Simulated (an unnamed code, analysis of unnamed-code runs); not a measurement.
**AlN (P6_3mc): Bi_Al, q = 0**

How does the lattice of AlN (P6_3mc) respond to Bi_Al at charge 0, and which states lie at the filling edge? The model is a cell of 72 host atoms with 1 Al taken out and 1 Bi put in.

Method: plane-wave PAW DFT, PBE; relaxation and single points of a defect supercell, in the unnamed code.

### 1. Set-up

The cell holds 72 atoms: 35 Al, 36 N and 1 Bi. Cell: a = 9.389 Å, b = 9.389 Å, c = 10.035 Å, α = 90.0°, β = 90.0°, γ = 120.0°. It derives from AlN (space group P6_3mc). Nearest the centre at fractional (0.444, 0.556, 0.500): Bi34 at 0.00 Å, N11 at 1.90 Å, N43 at 1.90 Å, N35 at 1.90 Å, N40 at 1.91 Å, Al9 at 3.09 Å, Al13 at 3.09 Å, Al41 at 3.09 Å.

As a file:

```xyz
72
Lattice="9.3893 0.0000 0.0000 -4.6946 8.1313 0.0000 0.0000 0.0000 10.0348" Properties=species:S:1:pos:R:3 pbc="T T T"
Al    1.5649    0.9035    2.5049
Al    0.0000    1.8070    5.0136
N     1.5649    0.9035    4.4192
N     0.0000    1.8070    1.9104
Al    1.5649    0.9035    7.5223
Al    0.0000    1.8070   10.0310
N     1.5649    0.9035    9.4366
N     0.0000    1.8070    6.9279
Al    0.0000    3.6139    2.5049
Al   -1.5649    4.5174    5.0136
N     0.0000    3.6139    4.4192
N    -1.5649    4.5174    1.9104
Al    0.0000    3.6139    7.5223
Al   -1.5649    4.5174   10.0310
N     0.0000    3.6139    9.4366
N    -1.5649    4.5174    6.9279
Al   -1.5649    6.3244    2.5049
Al   -3.1298    7.2279    5.0136
N    -1.5649    6.3244    4.4192
N    -3.1298    7.2279    1.9104
Al   -1.5649    6.3244    7.5223
Al   -3.1298    7.2279   10.0310
N    -1.5649    6.3244    9.4366
N    -3.1298    7.2279    6.9279
Al    4.6946    0.9035    2.5049
Al    3.1298    1.8070    5.0136
N     4.6946    0.9035    4.4192
N     3.1298    1.8070    1.9104
Al    4.6946    0.9035    7.5223
Al    3.1298    1.8070   10.0310
N     4.6946    0.9035    9.4366
N     3.1298    1.8070    6.9279
Al    3.1298    3.6139    2.5049
Bi    1.5649    4.5174    5.0136
N     3.1298    3.6139    4.4192
N     1.5649    4.5174    1.9104
Al    3.1298    3.6139    7.5223
Al    1.5649    4.5174   10.0310
N     3.1298    3.6139    9.4366
N     1.5649    4.5174    6.9279
Al    1.5649    6.3244    2.5049
Al    0.0000    7.2279    5.0136
N     1.5649    6.3244    4.4192
N     0.0000    7.2279    1.9104
Al    1.5649    6.3244    7.5223
Al    0.0000    7.2279   10.0310
N     1.5649    6.3244    9.4366
N     0.0000    7.2279    6.9279
Al    7.8244    0.9035    2.5049
Al    6.2595    1.8070    5.0136
N     7.8244    0.9035    4.4192
N     6.2595    1.8070    1.9104
Al    7.8244    0.9035    7.5223
Al    6.2595    1.8070   10.0310
N     7.8244    0.9035    9.4366
N     6.2595    1.8070    6.9279
Al    6.2595    3.6139    2.5049
Al    4.6946    4.5174    5.0136
N     6.2595    3.6139    4.4192
N     4.6946    4.5174    1.9104
Al    6.2595    3.6139    7.5223
Al    4.6946    4.5174   10.0310
N     6.2595    3.6139    9.4366
N     4.6946    4.5174    6.9279
Al    4.6946    6.3244    2.5049
Al    3.1298    7.2279    5.0136
N     4.6946    6.3244    4.4192
N     3.1298    7.2279    1.9104
Al    4.6946    6.3244    7.5223
Al    3.1298    7.2279   10.0310
N     4.6946    6.3244    9.4366
N     3.1298    7.2279    6.9279
```

Known beforehand: the electronic dielectric constant, (4.49, 4.49, 4.72), and the static one, (8.15, 8.15, 9.65), computed on the host (DFPT, PBEsol, on the r2SCAN cell), and a cell off the functional's own equilibrium shifts the ionic part.

The cell's shortest repeat is 9.4 Å.

### 2. Relaxing the atoms, PBE

Random displacements of about 0.05 Å break the site symmetry at the start, so that the relaxation can reach a distorted minimum if there is one. Forces are taken at the zone centre alone.

q0.relax_smeared/input.yaml

```yaml
crystal:
  lattice:
    - [3.12975696, 3.0e-08, 0.0]
    - [-1.5648785, 2.71044902, 0.0]
    - [0.0, 0.0, 5.0174033]
  atoms:
    - { symbol: Al, position: [0.66666667, 0.33333333, 0.49923537] }
    - { symbol: Al, position: [0.33333333, 0.66666667, 0.99923537] }
    - { symbol: "N", position: [0.66666667, 0.33333333, 0.88076463] }
    - { symbol: "N", position: [0.33333333, 0.66666667, 0.38076463] }
  supercell: [3, 3, 2]
  defects: [{ substitution: { at: 33, symbol: Bi } }]
basis:
  ecutwfc: 420
  xc_grid: 2
hamiltonian:
  xc: pbe
  pseudopotentials: { kind: paw, paw: { folder: soft_1 } }
kpoints:
  mp_grid: { grid: [1, 1, 1] }
scf:
  occupations: { method: fermi_dirac, width: 0.01 }
  max_iter: 80
output:
  forces: true
  charged_corrections: { epsilon: [4.49, 4.49, 4.72], static_epsilon: [8.15, 8.15, 9.65] }
relax:
  f_tol: 0.01
  max_steps: 80
  random_displacement: { amplitude: 0.05, seed: 1998 }
checkpoint:
  write: "../q0.relax_smeared.run"
  compress: false
  write_wavefunctions: true
  write_every: 100000
```

Launch:

```
dft run input.yaml --threads 4 --pin off --max-ram 7536MiB --backend cpu --events-out ev --progress --plain --runs-dir out
```

Numbers of over 12 decimals in the logs are rounded to 6 here.

What it wrote:

```text
[... repeated set-up lines and file paths are left out, and long positions are rounded to six places ...]
Engine: dft, aarch64-unknown-linux-gnu
Pseudopotentials: kind: paw
Pseudopotential: Al, paw, valence charge 3, recommended cutoff 420 eV (normal), soft_1/Al.paw
Pseudopotential: N, paw, valence charge 5, recommended cutoff 420 eV (normal), soft_1/N.paw
Pseudopotential: Bi, paw, valence charge 15, recommended cutoff 420 eV (normal), soft_1/Bi.paw
Functional definition: PBE
  parameter kappa = 0.804
  parameter beta = 0.066725
  exchange = pbe_x(kappa = kappa, mu = beta*pi^2/3)
  correlation = pbe_c(beta = beta)
Crystal: 72 atoms, lattice volume = 766.132 Å³
Basis set: ecut = 420 eV, 14913 PW (Γ), exchange–correlation on 128×128×144 points (8 copies of the dense FFT grid, shifted against one another)
Bands: 222, of which v1, the nominal top of the filled ones, is band 150 counted from 1 (149 counted from 0)
Symmetry: 1 space group operations
k-points: 1
Non-local potential: Al, projectors of the file, l = 0: 2, l = 1: 2, l = 2: 1
Non-local potential: N, projectors of the file, l = 0: 2, l = 1: 2, l = 2: 1
Non-local potential: Bi, projectors of the file, l = 0: 2, l = 1: 2, l = 2: 2, l = 3: 1
PAW form: soft (Blöchl's): semilocal exchange-correlation on the pseudo side does not see the compensation charge
PAW one-centre angular grid: Al, 110 points (default); XC on 64 Gauss nodes
PAW one-centre angular grid: N, 110 points (default); XC on 64 Gauss nodes
PAW one-centre angular grid: Bi, 590 points (default); XC on 64 Gauss nodes
Initial density: superposition of atomic densities (chi_scale 0.1, normalization cell, long waves kept (reshape's long-wave potential 0.15 eV rms))
Initial wavefunctions: pseudopotential atomic-orbital guess
Functional: x = pbe(κ = 0.804, μ = 0.219515), c = pbe(β = 0.066725)
SCF iter   1: F=—  HF=-45170.215862 eV  |F-HF|=—  |Δ(HF+E_count)|=         —  Δρ=1.39e-1  dr2=1.79e2  ethr=3.10e-3  ⟨swp⟩=6.0  Hψ=1014  notcnv=0  defer=11
preconditioner: auto → Resta (q_TF=auto, 2.334 Å⁻¹)  ε∞=3.6  [insulator: Δε(μ)=1.484 eV  Ē_g=14.049 eV  σ=0.010 eV  W_gap=1.00  n_scr=162 (ndim 8)  ℏωp=22.8 eV  f_vac=0.000  D(μ)=0.00/eV (n_scr^D=0)  ε∞_Penn≈3.6]
SCF iter   2: F=—  HF=-45123.691643 eV  |F-HF|=—  |Δ(HF+E_count)|=    4.65e1  Δρ=5.18e-2  dr2=2.49e1  ethr=3.10e-3  ⟨swp⟩=3.0  Hψ=409  notcnv=0  defer=68
SCF iter   3: F=—  HF=-45117.180641 eV  |F-HF|=—  |Δ(HF+E_count)|=    6.51e0  Δρ=1.61e-2  dr2=1.44e0  ethr=3.10e-3  ⟨swp⟩=3.0  Hψ=383  notcnv=0  defer=68
SCF iter   4: F=—  HF=-45117.093422 eV  |F-HF|=—  |Δ(HF+E_count)|=   8.72e-2  Δρ=1.50e-3  dr2=1.56e-2  ethr=4.79e-4  ⟨swp⟩=3.0  Hψ=301  notcnv=0  defer=68
SCF iter   5: F=—  HF=-45117.104950 eV  |F-HF|=—  |Δ(HF+E_count)|=   1.15e-2  Δρ=4.37e-4  dr2=1.27e-3  ethr=5.19e-6  ⟨swp⟩=2.0  Hψ=308  notcnv=0  defer=68
SCF iter   6: F=—  HF=-45117.105807 eV  |F-HF|=—  |Δ(HF+E_count)|=   8.57e-4  Δρ=1.03e-4  dr2=7.68e-5  ethr=4.24e-7  ⟨swp⟩=2.0  Hψ=372  notcnv=0  defer=68
SCF iter   7: F=—  HF=-45117.105827 eV  |F-HF|=—  |Δ(HF+E_count)|=   1.98e-5  Δρ=2.73e-5  dr2=4.57e-6  ethr=2.56e-8  ⟨swp⟩=2.0  Hψ=298  notcnv=0  defer=68
SCF iter   8: F=-45117.105826 eV  HF=-45117.105826 eV  |F-HF|=4.62e-8  |Δ(HF+E_count)|=   3.07e-7  Δρ=5.52e-6  dr2=1.75e-7  ethr=8.33e-10  ⟨swp⟩=4.0  Hψ=635  notcnv=0
SCF 1 converged in 8 iterations: F = -45117.105826 eV  dr2 = 1.75e-7
  greatest PAW one-centre occupation: 0.990 electrons in one spin orbital (limit 2), on the Bi atom at site 33 (counted from 0), in its partial waves of l = 2
relax step   1: F+E_penalty+E_count = -45117.10582625 eV  Δ(F+E_penalty+E_count) = +0.000e0 eV  max|allowed force component| = 9.888e0 eV/Å  Δτ_max = 0.0000 Å  (8 SCF iters, dr2 threshold 2.50e-6 eV, accepted)
[... the SCF cycles and remarks between the steps are left out from here to the last step ...]
relax step   2: F+E_penalty+E_count = -45122.59481762 eV  Δ(F+E_penalty+E_count) = -5.489e0 eV  max|allowed force component| = 4.288e0 eV/Å  Δτ_max = 0.1961 Å  (6 SCF iters, dr2 threshold 1.00e-4 eV, accepted)
relax step   3: F+E_penalty+E_count = -45124.59596982 eV  Δ(F+E_penalty+E_count) = -2.001e0 eV  max|allowed force component| = 8.312e-1 eV/Å  Δτ_max = 0.1981 Å  (6 SCF iters, dr2 threshold 1.00e-4 eV, accepted)
relax step   4: F+E_penalty+E_count = -45124.73469000 eV  Δ(F+E_penalty+E_count) = -1.387e-1 eV  max|allowed force component| = 2.421e-1 eV/Å  Δτ_max = 0.1501 Å  (6 SCF iters, dr2 threshold 4.32e-5 eV, accepted)
relax step   5: F+E_penalty+E_count = -45124.76837814 eV  Δ(F+E_penalty+E_count) = -3.369e-2 eV  max|allowed force component| = 2.080e-1 eV/Å  Δτ_max = 0.0853 Å  (6 SCF iters, dr2 threshold 3.66e-6 eV, accepted)
relax step   6: F+E_penalty+E_count = -45124.78044500 eV  Δ(F+E_penalty+E_count) = -1.207e-2 eV  max|allowed force component| = 9.539e-2 eV/Å  Δτ_max = 0.0616 Å  (6 SCF iters, dr2 threshold 3.67e-6 eV, accepted)
relax step   7: F+E_penalty+E_count = -45124.78144360 eV  Δ(F+E_penalty+E_count) = -9.986e-4 eV  max|allowed force component| = 1.430e-2 eV/Å  Δτ_max = 0.0152 Å  (6 SCF iters, dr2 threshold 1.91e-6 eV, accepted)
SCF iter   1: F=—  HF=-45124.782391 eV  |F-HF|=—  |Δ(HF+E_count)|=         —  Δρ=6.80e-5  dr2=6.04e-5  ethr=1.95e-7  ⟨swp⟩=4.0  Hψ=509  notcnv=0  defer=68
SCF iter   2: F=—  HF=-45124.781468 eV  |F-HF|=—  |Δ(HF+E_count)|=   9.23e-4  Δρ=3.20e-5  dr2=1.42e-5  ethr=2.01e-8  ⟨swp⟩=2.0  Hψ=364  notcnv=0  defer=68
SCF iter   3: F=—  HF=-45124.781464 eV  |F-HF|=—  |Δ(HF+E_count)|=   3.73e-6  Δρ=5.78e-6  dr2=4.23e-7  ethr=4.73e-9  ⟨swp⟩=2.0  Hψ=302  notcnv=0  defer=68
iter 4 did not close the SCF: its close was put off for the readings that it lacked (scf_convergence_deferred on its scf_iter line)
SCF iter   4: F=-45124.781464 eV  HF=-45124.781464 eV  |F-HF|=1.86e-8  |Δ(HF+E_count)|=   7.88e-8  Δρ=1.49e-6  dr2=3.12e-8  ethr=1.41e-10  ⟨swp⟩=2.0  Hψ=213  notcnv=0  defer=68
iter 5 did not close the SCF: its close was put off for the readings that it lacked (scf_convergence_deferred on its scf_iter line)
SCF iter   5: F=-45124.781464 eV  HF=-45124.781464 eV  |F-HF|=6.55e-10  |Δ(HF+E_count)|=   5.58e-9  Δρ=4.88e-7  dr2=1.81e-9  ethr=1.04e-11  ⟨swp⟩=2.0  Hψ=263  notcnv=0  defer=68
SCF iter   6: F=-45124.781464 eV  HF=-45124.781464 eV  |F-HF|=8.73e-11  |Δ(HF+E_count)|=  1.31e-10  Δρ=1.50e-7  dr2=1.70e-10  ethr=1.00e-12  ⟨swp⟩=1.0  Hψ=508  notcnv=0
SCF 8 converged in 6 iterations: F = -45124.781464 eV  dr2 = 1.70e-10
relax step   8: F+E_penalty+E_count = -45124.78146402 eV  Δ(F+E_penalty+E_count) = -2.042e-5 eV  max|allowed force component| = 6.413e-3 eV/Å  Δτ_max = 0.0022 Å  (6 SCF iters, accepted)
NSCF: frozen V_eff on 1 k-points
the band table was solved once a step of the walk had ended and its energy, with any forces and stress, was formed, with the checks that follow a solve (1098 applications of the Hamiltonian). They found nothing against the state; [...]
SCF converged after 6 iterations
Free energy (F): -45124.781464 eV
Harris-Foulkes:  -45124.781464 eV  (|F-HF|=8.73e-11)
Internal energy: -45124.781464 eV  (E = F + TS)
E sigma→0 (E₀):  -45124.781464 eV
Fermi energy:    10.170831 eV
--- Per-component energies (eV) ---
  E_band       = 484.269084
  E_kinetic    = 5878.548081
  E_local      = -9158.019826  (includes V_loc(G=0)·N_el)
  E_nonlocal   = 1999.183622
  E_hartree    = 3437.013023
  E_xc         = -3680.846900
  E_vxc        = -3954.896671  (∫ρ·V_xc dr)
  E_paw        = -31714.125912  (= ΣΔE_a)
  E_vpaw       = -1154.603784  (= ΣTr[D̂ρ^β])
  E_aug_tail   = 0.031743  (compensation charges beyond the density's cutoff)
  E_ewald      = -11886.565295
  E_smearing   = -0.000000  (= −TS)
  E_closure    = -0.000000  (closes the sum)
  Σ components = -45124.781464   (vs F -45124.781464, Δ=0.00e0)
--- Forces (eV/Å), atoms counted from 1 ---
  atom   1  Al     0.00003214    -0.00027312    -0.00024783
  atom   2  Al     0.00002084     0.00001140     0.00058206
  [... 6 atoms left out ...]
  atom   9  Al    -0.00110388    -0.00068675    -0.00089581
  [... 1 atom left out ...]
  atom  11  N     -0.00094615    -0.00057754     0.00038394
  [... 1 atom left out ...]
  atom  13  Al     0.00188691     0.00111219     0.00206322
  [... 19 atoms left out ...]
  atom  33  Al     0.00108747    -0.00072607    -0.00080885
  atom  34  Bi    -0.00005107     0.00019764     0.00026382
  atom  35  N      0.00093953    -0.00047883     0.00022552
  [... 4 atoms left out ...]
  atom  40  N     -0.00006843    -0.00001512    -0.00173856
  atom  41  Al    -0.00002992     0.00129043    -0.00104060
  [... 1 atom left out ...]
  atom  43  N      0.00008423     0.00098224     0.00031875
  [... 1 atom left out ...]
  atom  45  Al    -0.00001239    -0.00235186     0.00215798
  [... 27 atoms left out ...]
  max |Σ_I F_I| component: 1.55e-4 eV/Å
--- Band table (eV) ---
  k-point 0: bands = ["-14.1529", "-14.1529", "-14.0977", "-14.0624", [... 214 left out ...] "17.7582", "17.8968", "17.8968", "17.9638"]
--- Relaxed structure (8 steps of the walk, 8 accepted, 0 SCFs on fresh bases) ---
  F+E_penalty+E_count = -45124.78146402 eV   max|allowed force component| = 6.413e-3 eV/Å
  atoms:
    - { symbol: Al, position: [0.222210, 0.109210, 0.248784] }
    - { symbol: Al, position: [0.106759, 0.218071, 0.497062] }
    [... 6 atoms left out ...]
    - { symbol: Al, position: [0.219293, 0.441810, 0.236543] }
    [... 1 atom left out ...]
    - { symbol: N, position: [0.194114, 0.429220, 0.424497] }
    [... 1 atom left out ...]
    - { symbol: Al, position: [0.215648, 0.439988, 0.763485] }
    [... 19 atoms left out ...]
    - { symbol: Al, position: [0.557728, 0.441810, 0.236543] }
    - { symbol: Bi, position: [0.444916, 0.554617, 0.510622] }
    - { symbol: N, position: [0.570318, 0.429218, 0.424497] }
    [... 4 atoms left out ...]
    - { symbol: N, position: [0.444916, 0.554622, 0.756272] }
    - { symbol: Al, position: [0.557727, 0.780244, 0.236545] }
    [... 1 atom left out ...]
    - { symbol: N, position: [0.570316, 0.805422, 0.424499] }
    [... 1 atom left out ...]
    - { symbol: Al, position: [0.559551, 0.783892, 0.763484] }
    [... 27 atoms left out ...]
```

Run time: 26 s. Hardware: 4 threads of Arm Neoverse V2, shared host; peak memory 0.89 GiB.

Relaxation path:

| step | energy less that of the first step (eV) | largest force component (eV/Å) |
| --- | --- | --- |
| 1 | 0.0000 | 9.8877 |
| 2 | -5.4890 | 4.2877 |
| 3 | -7.4901 | 0.8312 |
| 4 | -7.6289 | 0.2421 |
| 5 | -7.6626 | 0.2080 |
| 6 | -7.6746 | 0.0954 |
| 7 | -7.6756 | 0.0143 |
| 8 | -7.6756 | 0.0064 |

The atoms that moved most (Å, from the sites as typed, ahead of the random displacement, the mean shift of all atoms taken out):

| atom | dx | dy | dz | length |
| --- | --- | --- | --- | --- |
| N40 | 0.000 | 0.000 | 0.664 | 0.664 |
| N35 | 0.201 | -0.116 | -0.157 | 0.280 |
| N11 | -0.201 | -0.116 | -0.157 | 0.280 |
| N43 | 0.000 | 0.232 | -0.157 | 0.280 |
| Al13 | -0.050 | -0.029 | 0.142 | 0.153 |
| Al37 | 0.050 | -0.029 | 0.142 | 0.153 |
| Al45 | 0.000 | 0.057 | 0.142 | 0.153 |
| Al38 | 0.000 | 0.000 | -0.149 | 0.149 |

The largest force component ends at 0.0064 eV/Å, within the tolerance of 0.01 eV/Å. The energy fell by 7.68 eV, counted from the randomly displaced start.

Neighbours of Bi34 at the end:

| atom | distance (Å) |
| --- | --- |
| N11 | 2.215 |
| N35 | 2.215 |
| N43 | 2.215 |
| N40 | 2.465 |
| Al37 | 3.149 |
| Al13 | 3.149 |
| Al45 | 3.149 |
| Al26 | 3.170 |
| Al2 | 3.170 |
| Al58 | 3.170 |
| Al10 | 3.170 |
| Al66 | 3.170 |
| Al42 | 3.170 |

[end of part 1 of 2]

[Logs are printed without paths, hosts, clocks, repeated set-up lines and the standing remarks that a program may print on its own settings, such as how far it seeks lower states.]

[Hosts, paths, dates, database ids (printed as entryN), source tags and the programs' standing remarks are cut or masked in the printed files.]

[A defect's name tells the site on which it was built; relaxed atoms can leave that site.]

[For some hosts the program warned that the k-mesh of the response run may be too coarse for force constants and the static dielectric constant; such warnings are not shown here.]
